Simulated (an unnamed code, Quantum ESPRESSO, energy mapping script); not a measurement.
# VCl2O: exchange couplings from total energies, part 2 of 2

How strongly do the moments of VCl2O couple under LDA+U (3.52 eV), QE, GBRV? The plan is to run several orders and fit a Heisenberg model.

LDA with U = 3.52 eV on V d, ortho-atomic projectors; plane waves, U on orthogonalised atomic orbitals unless named otherwise, collinear spin, no spin–orbit coupling.

So far. Step 4 (Parallel start in cell B (8 atoms)): The run ends ferromagnetic. For each magnetic atom its energy differs from the parallel run of the first cell by -0.25 meV, an error that one common reference would have brought in. Step 5 (Order 4: compensated +−, cell B of 8 atoms): The run ends antiferromagnetic, 6.38 meV a magnetic atom above the parallel order of its cell, a difference that unlike orbital or electronic states can set, not exchange alone.

## Step 6: Parallel start in cell C (8 atoms)

Level of this step: LDA with U = 3.52 eV on V d, ortho-atomic projectors, GBRV potentials (Quantum ESPRESSO).

The parallel order again, as the reference for this cell.

This run holds the same structure in another cell (a 3.518 → 5.064 Å, b 7.017 → 5.064 Å, c 7.284 → 7.017 Å, α 105.0 → 89.3°, β 90.0 → 68.9°, γ 104.5 → 88.0°).

pw.in

```
&control
  calculation = 'scf'
  prefix = 'pw'
  outdir = './tmp/'
  pseudo_dir = './pseudo/'
  verbosity = 'low'
/
&system
  ibrav = 0
  nat = 8
  ntyp = 3
  ecutwfc = 45
  ecutrho = 360
  nbnd = 48
  occupations = 'smearing'
  smearing = 'fd'
  degauss = 0.00367493
  nspin = 2
  starting_magnetization(1) = 0.1538
/
&electrons
  conv_thr = 2.0e-08
  electron_maxstep = 120
  mixing_beta = 0.3
  mixing_mode = 'plain'
/
ATOMIC_SPECIES
  V 50.9415 V.upf
  Cl 35.4500 Cl.upf
  O 15.9990 O.upf
CELL_PARAMETERS angstrom
  -3.51788800 3.64216000 0.00000000
  3.51788800 3.64216000 0.00000000
  -1.75894400 1.82108000 -6.54454900
ATOMIC_POSITIONS crystal
  V 0.25000000 0.25000000 0.00000000
  V 0.75000000 0.75000000 0.00000000
  Cl 0.62718200 0.00000000 0.74563600
  Cl 0.12718200 0.50000000 0.74563600
  Cl 0.37281800 0.00000000 0.25436400
  Cl 0.87281800 0.50000000 0.25436400
  O 0.00000000 0.00000000 0.00000000
  O 0.50000000 0.50000000 0.00000000
K_POINTS automatic
  5 5 5 0 0 0
HUBBARD {ortho-atomic}
U V-3d 3.52
```

Launch:

```
OMP_NUM_THREADS=1 mpirun -n 4 pw.x -nk 4 -in pw.in > pw.out
```

Log:

```text
[banner, memory and clock lines left out]
Program PWSCF v.7.5 starts
[...]
unit-cell volume          =    1131.7418 (a.u.)^3
     number of atoms/cell      =            8
[...]
number of electrons       =        66.00
     number of Kohn-Sham states=           48
     kinetic-energy cutoff     =      45.0000  Ry
     charge density cutoff     =     360.0000  Ry
[...]
The total energy is F=E-TS. E is the sum of the following terms:
     one-electron contribution =    -381.84177148 Ry
     hartree contribution      =     208.40582159 Ry
     xc contribution           =     -90.12191625 Ry
     ewald contribution        =    -224.91513209 Ry
     Hubbard energy            =       0.42799714 Ry
     total magnetization       =     2.00 Bohr mag/cell
     absolute magnetization    =     3.05 Bohr mag/cell
     convergence has been achieved in  16 iterations
[key lines of the parts left out:]
!    total energy              =    -488.04500183 Ry
the Fermi energy is     2.8924 ev
```

The run ends ferromagnetic. For each magnetic atom its energy differs from the parallel run of the first cell by -0.55 meV, an error that one common reference would have brought in.

## Step 7: Run 6 (compensated +−; cell C, 8 atoms)

This order reverses 2 of the 2 neighbours at 3.52 Å, 2 of the 2 neighbours at 3.64 Å and 0 of the 4 neighbours at 5.06 Å, counted for an average magnetic atom.

pw.in, as its differences from that of step 6:

```diff
@@ -10,6 +10,6 @@
   nat = 8
-  ntyp = 3
+  ntyp = 4
   ecutwfc = 45
   ecutrho = 360
-  nbnd = 48
+  nbnd = 46
   occupations = 'smearing'
@@ -19,2 +19,3 @@
   starting_magnetization(1) = 0.1538
+  starting_magnetization(2) = -0.1538
 /
@@ -27,3 +28,4 @@
 ATOMIC_SPECIES
-  V 50.9415 V.upf
+  V1 50.9415 V.upf
+  V2 50.9415 V.upf
   Cl 35.4500 Cl.upf
@@ -35,4 +37,4 @@
 ATOMIC_POSITIONS crystal
-  V 0.25000000 0.25000000 0.00000000
-  V 0.75000000 0.75000000 0.00000000
+  V1 0.25000000 0.25000000 0.00000000
+  V2 0.75000000 0.75000000 0.00000000
   Cl 0.62718200 0.00000000 0.74563600
@@ -46,2 +48,3 @@
 HUBBARD {ortho-atomic}
-U V-3d 3.52
+U V1-3d 3.52
+U V2-3d 3.52
```

Log:

```text
[banner, memory and clock lines left out]
Program PWSCF v.7.5 starts
[...]
unit-cell volume          =    1131.7418 (a.u.)^3
     number of atoms/cell      =            8
[...]
number of electrons       =        66.00
     number of Kohn-Sham states=           46
     kinetic-energy cutoff     =      45.0000  Ry
     charge density cutoff     =     360.0000  Ry
[...]
The total energy is F=E-TS. E is the sum of the following terms:
     one-electron contribution =    -381.78902163 Ry
     hartree contribution      =     208.34085381 Ry
     xc contribution           =     -90.11023290 Ry
     ewald contribution        =    -224.91513209 Ry
     Hubbard energy            =       0.42946826 Ry
     total magnetization       =     0.00 Bohr mag/cell
     absolute magnetization    =     2.58 Bohr mag/cell
     convergence has been achieved in  15 iterations
[key lines of the parts left out:]
!    total energy              =    -488.04406456 Ry
the Fermi energy is     3.0776 ev
```

The run ends antiferromagnetic, 6.37 meV a magnetic atom above the parallel order of its cell, a difference that unlike orbital or electronic states can set, not exchange alone.

## Step 8: Order 7: parallel, cell D of 8 atoms

The parallel order again, as the reference for this cell.

This run holds the same structure in another cell (a 5.064 → 3.518 Å, b 5.064 → 3.642 Å, c 7.017 → 13.089 Å, α 89.3 → 90.0°, β 68.9 → 90.0°, γ 88.0 → 90.0°).

pw.in

```
&control
  calculation = 'scf'
  prefix = 'pw'
  outdir = './tmp/'
  pseudo_dir = './pseudo/'
  verbosity = 'low'
/
&system
  ibrav = 0
  nat = 8
  ntyp = 3
  ecutwfc = 45
  ecutrho = 360
  nbnd = 48
  occupations = 'smearing'
  smearing = 'fd'
  degauss = 0.00367493
  nspin = 2
  starting_magnetization(1) = 0.1538
/
&electrons
  conv_thr = 2.0e-08
  electron_maxstep = 120
  mixing_beta = 0.3
  mixing_mode = 'plain'
/
ATOMIC_SPECIES
  V 50.9415 V.upf
  Cl 35.4500 Cl.upf
  O 15.9990 O.upf
CELL_PARAMETERS angstrom
  3.51788800 0.00000000 0.00000000
  0.00000000 3.64216000 0.00000000
  0.00000000 0.00000000 13.08909800
ATOMIC_POSITIONS crystal
  V 0.00000000 0.50000000 0.00000000
  V 0.50000000 0.00000000 0.50000000
  Cl 0.00000000 0.00000000 0.62718200
  Cl 0.50000000 0.50000000 0.12718200
  Cl 0.00000000 0.00000000 0.37281800
  Cl 0.50000000 0.50000000 0.87281800
  O 0.00000000 0.00000000 0.00000000
  O 0.50000000 0.50000000 0.50000000
K_POINTS automatic
  7 7 2 0 0 0
HUBBARD {ortho-atomic}
U V-3d 3.52
```

Log:

```text
[banner, memory and clock lines left out]
Program PWSCF v.7.5 starts
[...]
unit-cell volume          =    1131.7418 (a.u.)^3
     number of atoms/cell      =            8
[...]
number of electrons       =        66.00
     number of Kohn-Sham states=           48
     kinetic-energy cutoff     =      45.0000  Ry
     charge density cutoff     =     360.0000  Ry
[...]
The total energy is F=E-TS. E is the sum of the following terms:
     one-electron contribution =    -381.84121177 Ry
     hartree contribution      =     208.40514040 Ry
     xc contribution           =     -90.12171199 Ry
     ewald contribution        =    -224.91513209 Ry
     Hubbard energy            =       0.42799530 Ry
     total magnetization       =     2.00 Bohr mag/cell
     absolute magnetization    =     3.05 Bohr mag/cell
     convergence has been achieved in  16 iterations
[key lines of the parts left out:]
!    total energy              =    -488.04492120 Ry
the Fermi energy is     2.8675 ev
```

The run ends ferromagnetic. For each magnetic atom its energy differs from the parallel run of the first cell by 0.00 meV, an error that one common reference would have brought in.

## Step 9: Run 8 (compensated +−; cell D, 8 atoms)

This order reverses 0 of the 2 neighbours at 3.52 Å, 0 of the 2 neighbours at 3.64 Å and 0 of the 4 neighbours at 5.06 Å, counted for an average magnetic atom.

pw.in, as its differences from that of step 8:

```diff
@@ -10,6 +10,6 @@
   nat = 8
-  ntyp = 3
+  ntyp = 4
   ecutwfc = 45
   ecutrho = 360
-  nbnd = 48
+  nbnd = 46
   occupations = 'smearing'
@@ -19,2 +19,3 @@
   starting_magnetization(1) = 0.1538
+  starting_magnetization(2) = -0.1538
 /
@@ -27,3 +28,4 @@
 ATOMIC_SPECIES
-  V 50.9415 V.upf
+  V1 50.9415 V.upf
+  V2 50.9415 V.upf
   Cl 35.4500 Cl.upf
@@ -35,4 +37,4 @@
 ATOMIC_POSITIONS crystal
-  V 0.00000000 0.50000000 0.00000000
-  V 0.50000000 0.00000000 0.50000000
+  V1 0.00000000 0.50000000 0.00000000
+  V2 0.50000000 0.00000000 0.50000000
   Cl 0.00000000 0.00000000 0.62718200
@@ -46,2 +48,3 @@
 HUBBARD {ortho-atomic}
-U V-3d 3.52
+U V1-3d 3.52
+U V2-3d 3.52
```

Log:

```text
[banner, memory and clock lines left out]
Program PWSCF v.7.5 starts
[...]
unit-cell volume          =    1131.7418 (a.u.)^3
     number of atoms/cell      =            8
[...]
number of electrons       =        66.00
     number of Kohn-Sham states=           46
     kinetic-energy cutoff     =      45.0000  Ry
     charge density cutoff     =     360.0000  Ry
[...]
The total energy is F=E-TS. E is the sum of the following terms:
     one-electron contribution =    -381.84110027 Ry
     hartree contribution      =     208.40510145 Ry
     xc contribution           =     -90.12176599 Ry
     ewald contribution        =    -224.91513209 Ry
     Hubbard energy            =       0.42798885 Ry
     total magnetization       =     0.00 Bohr mag/cell
     absolute magnetization    =     3.04 Bohr mag/cell
     convergence has been achieved in  16 iterations
[key lines of the parts left out:]
!    total energy              =    -488.04490905 Ry
the Fermi energy is     2.8654 ev
```

The run ends antiferromagnetic, 0.08 meV a magnetic atom above the parallel order of its cell, a difference that unlike orbital or electronic states can set, not exchange alone.

## Step 10: Mapping onto a Heisenberg model

Each energy difference is a sum of couplings weighted by the pairs that the order reverses. A few near shells are fitted to the differences by least squares. Energies are those extrapolated to zero occupation width, not the free energies F.

The orders that converged (zero: parallel moments in the same cell):

```tsv
order	atoms	energy (meV a magnetic atom)	moments (μB)	moments kept as typed	opposed neighbours at 3.52, 3.64, 5.06 Å
parallel in cell A	8	0.00	0.88	yes	0, 0, 0
compensated +− in cell A	8	2.05	0.86	yes	2, 0, 4
parallel in cell B	8	0.00	0.88	yes	0, 0, 0
compensated +− in cell B	8	6.38	0.85	yes	0, 2, 4
parallel in cell C	8	0.00	0.88	yes	0, 0, 0
compensated +− in cell C	8	6.37	0.84	yes	2, 2, 0
parallel in cell D	8	0.00	0.88	yes	0, 0, 0
compensated +− in cell D	8	0.08	0.88	yes	0, 0, 0
```

Couplings from the energies, with E = −Σ J e·e over ordered pairs:

```tsv
pair	distance (Å)	neighbours	J (meV)
V–V	3.52	2	0.255
V–V	3.64	2	1.34
V–V	5.06	4	0.128
```

## Step 11: What came out

| Property | Result |
| --- | --- |
| couplings | not to be trusted |

In words: The warning signs here (open shells started apart) can come from unlike orbital states, and these open shells were not started from one set of occupation matrices, so the fitted couplings are not taken as the crystal's.

9 further runs of the session are left out of this account and of its counts and ranges: runs hit by known faults of a program or its files, repeats, responses too ill-conditioned to give a U, cells squeezed past sense, harmless faults, or fits whose shells could not be counted again from the structure.

[Logs and program files are shortened in this print: banners, set-up blocks, solver, clock and traceback lines can be left out without a mark of their own.]

[Logs are printed without paths, hosts, clocks, repeated set-up lines and the standing remarks that a program may print on its own settings, such as how far it seeks lower states.]

[Hosts, paths, dates, database ids (printed as entryN), source tags and the programs' standing remarks are cut or masked in the printed files.]

[Where a cell is said to come from a database of computed structures, the database is the Materials Project.]
